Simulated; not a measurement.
# Magnetic state of BaFeO3 from several starts, part 2 of 2

Does BaFeO3 prefer parallel or opposed moments?

Plane-wave spin-polarised DFT; first run at LDA with U = 4.5 eV on Fe d; each input names its own settings.

So far, largest site moment (μB): step 2 (start 1: ferro +) 3.56; step 3 (order 2, typed as antiferro q=(1/2,1/2,1/2) +−) 3.55.

The database entry behind the starting cell differs from later determinations by our own check (an axis about 1.3 % long against later determinations), so it need not match the best structure at ambient conditions.

### 4. Order 3, typed as antiferro q=(0,1/2,1/2) +−

Level of this step: LDA with U = 4.5 eV on Fe d; plane-wave spin-polarised DFT, collinear, default PAW files, self-consistent single point.

The density is converged from the given moments; the state reached depends on that start.

To compare like with like, the orbital state of the lowest run so far is carried over.

The cell is doubled to 10 atoms to hold this order.

This run holds the same structure in another cell (a 8.040 → 4.020 Å, b 5.685 → 8.040 Å, α 60.0 → 45.0°, β 45.0 → 90.0°, γ 45.0 → 90.0°).

input.yaml

```yaml
crystal:
  lattice:
    - [4.02, 0.0, 0.0]
    - [0.0, 8.04, 0.0]
    - [0.0, 4.02, 4.02]
  atoms:
    - { symbol: Ba, position: [0.0, 0.0, 0.0] }
    - { symbol: Ba, position: [0.0, 0.5, 0.0] }
    - { symbol: Fe, position: [0.5, 0.0, 0.5], spin: 4.0 }
    - { symbol: Fe, position: [0.5, 0.5, 0.5], spin: -4.0 }
    - { symbol: O, position: [0.5, 0.25, 0.0] }
    - { symbol: O, position: [0.5, 0.75, 0.0] }
    - { symbol: O, position: [0.0, 0.0, 0.5] }
    - { symbol: O, position: [0.0, 0.5, 0.5] }
    - { symbol: O, position: [0.5, 0.75, 0.5] }
    - { symbol: O, position: [0.5, 0.25, 0.5] }
magnetization:
  spin_polarized: true
kpoints:
  mp_grid: { grid: [8, 4, 8] }
hamiltonian:
  xc: lda
  hubbard:
    occupation_matrices:
      a1_more:
        matrix:
          - [0.9236, 0.0, 0.0, 0.0, 0.0]
          - [0.0, 0.998, 0.0, 0.0, 0.0]
          - [0.0, 0.0, 0.998, 0.0, 0.0]
          - [0.0, 0.0, 0.0, 0.9236, 0.0]
          - [0.0, 0.0, 0.0, 0.0, 0.998]
      a1_less:
        matrix:
          - [0.312, 0.0, 0.0, 0.0, 0.0]
          - [0.0, 0.1838, 0.0, 0.0, 0.0]
          - [0.0, 0.0, 0.1838, 0.0, 0.0]
          - [0.0, 0.0, 0.0, 0.312, 0.0]
          - [0.0, 0.0, 0.0, 0.0, 0.1838]
    sites:
      - { site: 2, l: d, u_eff: 4.5, starting_ns: [{ spin: up, occupation_matrix: a1_more }, { spin: down, occupation_matrix: a1_less }] }
      - { site: 3, l: d, u_eff: 4.5, starting_ns: [{ spin: up, occupation_matrix: a1_less }, { spin: down, occupation_matrix: a1_more }] }
    projectors: ortho-atomic
scf:
  occupations: { method: fermi_dirac, width: 0.1 }
  lower_state_search: "off"
checkpoint:
  write: ground.run
  compress: false
  write_wavefunctions: false
  write_every: 100000
```

Command:

```sh
dft run input.yaml --threads 4 --pin off --max-ram 8192MiB --backend cpu --events-out ev --progress --plain --runs-dir out
```

Numbers of over 12 decimals in the logs are rounded to 6 here.

The program printed:

```text
[...]
Crystal: 10 atoms, lattice volume = 129.930 Å³
Basis set: ecut = 420 eV, 2569 PW (Γ)
Bands: 58, of which v1, the nominal top of the filled ones, is band 44 counted from 1 (43 counted from 0)
Symmetry: 16 space group operations
[...]
k-points: 45 of 256
[...]
Starting moments: Σ|m| = 8 μB on 2 of 10 sites
[...]
Free energy (F): -23729.266700 eV
[...]
Internal energy: -23729.096384 eV  (E = F + TS)
E sigma→0 (E₀):  -23729.181542 eV
Entropy (-TS):   -0.170316 eV (-17.032 meV/atom)
Fermi energy:    9.426684 eV
[...]
--- Specified on-site occupations, and those of the state reported ---
  electrons in the specified blocks: 12.0332 specified, 12.0779 found
[...]
Occupation matrices written to <dir>
[key lines of the parts left out:]
SCF converged after 19 iterations
Magnetization: 0.0000 μB (44.0000 up, 44.0000 down)
```

Wall time 7.9 s (4 threads of Intel Xeon Platinum 8375C at 2.90GHz (Ice Lake), shared host); peak memory 1.1 GiB.

Site moment by atom:

```csv
atom,site moment (μB)
Ba1,0.00
Ba2,0.00
Fe3,3.53
Fe4,-3.53
O5,0.00
O6,0.00
O7,0.09
O8,-0.09
O9,0.00
O10,0.00
```

The run ends antiferromagnetic, with moments up to 3.53 μB, 19.0 meV an atom above the first run in free energy.

### 5. Start 4: antiferro q=(0,0,1/2) +−

The density is converged from the given moments; the state reached depends on that start.

The shells start from the occupation matrices of the lowest run so far, in the hope that the orders share one orbital state.

This order needs a doubled cell of 10 atoms.

This run holds the same structure in another cell (b 8.040 → 4.020 Å, c 5.685 → 8.040 Å, α 45.0 → 90.0°).

input.yaml, the sections that differ from step 4:

```yaml
crystal:
  lattice:
    - [4.02, 0.0, 0.0]
    - [0.0, 4.02, 0.0]
    - [0.0, 0.0, 8.04]
  atoms:
    - { symbol: Ba, position: [0.0, 0.0, 0.0] }
    - { symbol: Ba, position: [0.0, 0.0, 0.5] }
    - { symbol: Fe, position: [0.5, 0.5, 0.25], spin: 4.0 }
    - { symbol: Fe, position: [0.5, 0.5, 0.75], spin: -4.0 }
    - { symbol: O, position: [0.5, 0.5, 0.0] }
    - { symbol: O, position: [0.5, 0.5, 0.5] }
    - { symbol: O, position: [0.0, 0.5, 0.25] }
    - { symbol: O, position: [0.0, 0.5, 0.75] }
    - { symbol: O, position: [0.5, 0.0, 0.25] }
    - { symbol: O, position: [0.5, 0.0, 0.75] }
kpoints:
  mp_grid: { grid: [8, 8, 4] }
# magnetization, hamiltonian, scf, checkpoint: as in step 4
```

The program printed:

```text
[...]
Crystal: 10 atoms, lattice volume = 129.930 Å³
Basis set: ecut = 420 eV, 2547 PW (Γ)
Bands: 58, of which v1, the nominal top of the filled ones, is band 44 counted from 1 (43 counted from 0)
Symmetry: 16 space group operations
[...]
k-points: 45 of 256
[...]
Starting moments: Σ|m| = 8 μB on 2 of 10 sites
[...]
Free energy (F): -23729.352092 eV
[...]
Internal energy: -23729.209639 eV  (E = F + TS)
E sigma→0 (E₀):  -23729.280866 eV
Entropy (-TS):   -0.142453 eV (-14.245 meV/atom)
Fermi energy:    9.480014 eV
[...]
--- Specified on-site occupations, and those of the state reported ---
  electrons in the specified blocks: 12.0332 specified, 12.0632 found
[...]
Occupation matrices written to <dir>
[key lines of the parts left out:]
SCF converged after 22 iterations
Magnetization: 0.0000 μB (44.0000 up, 44.0000 down)
```

It took 9.6 s on 4 threads; peak memory 1.1 GiB.

The run ends antiferromagnetic, with moments up to 3.53 μB, 10.5 meV an atom above the first run in free energy.

### 6. Energies of the orders

Lowest of the starts tried; no proof of the ground state. Ranking, by row:

| typed order | final state | order kept | energy over the lowest (meV an atom) | energy (meV a magnetic atom) | largest moment (μB) | net moment (μB a cell) | atoms |
| --- | --- | --- | --- | --- | --- | --- | --- |
| ferro + | ferromagnetic | yes | 0 | 0 | 3.556 | 4.18 | 5 |
| antiferro q=(0,0,1/2) +- | antiferromagnetic | yes | 10.49 | 52.47 | 3.532 | 0 | 10 |
| antiferro q=(0,1/2,1/2) +- | antiferromagnetic | yes | 19.03 | 95.17 | 3.531 | 0 | 10 |
| antiferro q=(1/2,1/2,1/2) +- | antiferromagnetic | yes | 32.78 | 163.9 | 3.555 | 0 | 10 |

### 7. Against a Heisenberg model

Couplings from a run on the lowest state (constrained moments), the nearest shells, then any above a tenth of the largest J:

```
 pair  distance (Å)  mean J (meV)  range within the shell (meV)
Fe–Fe          4.02          16.0                             0
Fe–Fe          5.69        -0.966                             0
Fe–Fe          6.96        0.0081                             0
Fe–Fe          8.04         0.517                             0
Fe–Fe          8.99       -0.0462                             0
```

With E = −Σ J e·e over ordered pairs, summed pair by pair out to 9.85 Å, the orders cost (meV a magnetic atom):

```csv
typed order,self-consistent,from the couplings
ferro +,0.0,0.0
"antiferro q=(0,0,1/2) +-",52.5,48.6
"antiferro q=(0,1/2,1/2) +-",95.2,111.6
"antiferro q=(1/2,1/2,1/2) +-",163.9,189.8
```

### 8. Outcome

| Quantity | Value |
| --- | --- |
| lowest state found | ferromagnetic (typed ferro +) |
| largest site moment in that state | 3.56 μB |
| net moment a cell in that state | 4.18 μB |
| next state | antiferromagnetic, 52.5 meV a magnetic atom higher |

In words: Of the runs that finished, the ferromagnetic state from the start «ferro +» lies lowest, with moments up to 3.56 μB, 52 meV a magnetic atom below the next, an antiferromagnetic state. The moments on Fe change by no more than 1 % between the orders, so they keep their size. The couplings rank the orders as the self-consistent runs do; the largest miss is 25.9 meV, on an order at 164 meV.

To bear in mind: Only free energies at a smearing of 0.1 eV are compared; with states at the Fermi level the differences shift at zero width. Only 4 distinct end states were reached, which is no proof of the ground state: further patterns and wavevectors are not in the ranking. The cell is a database entry; whether it is the phase that this substance takes at low temperature was not checked, so the results belong to this structure alone. This state has no gap, for one spin at least. Whether the real crystal is a metal was not checked: correlation or a distortion that this level or cell lacks can open a gap in such compounds, and a U can create order in a metal.

[Logs and program files are shortened in this print: banners, set-up blocks, solver, clock and traceback lines can be left out without a mark of their own.]

[Logs are printed without paths, hosts, clocks, repeated set-up lines and the standing remarks that a program may print on its own settings, such as how far it seeks lower states.]

[Hosts, paths, dates, database ids (printed as entryN), source tags and the programs' standing remarks are cut or masked in the printed files.]

[Where a cell is said to come from a database of computed structures, the database is the Materials Project.]
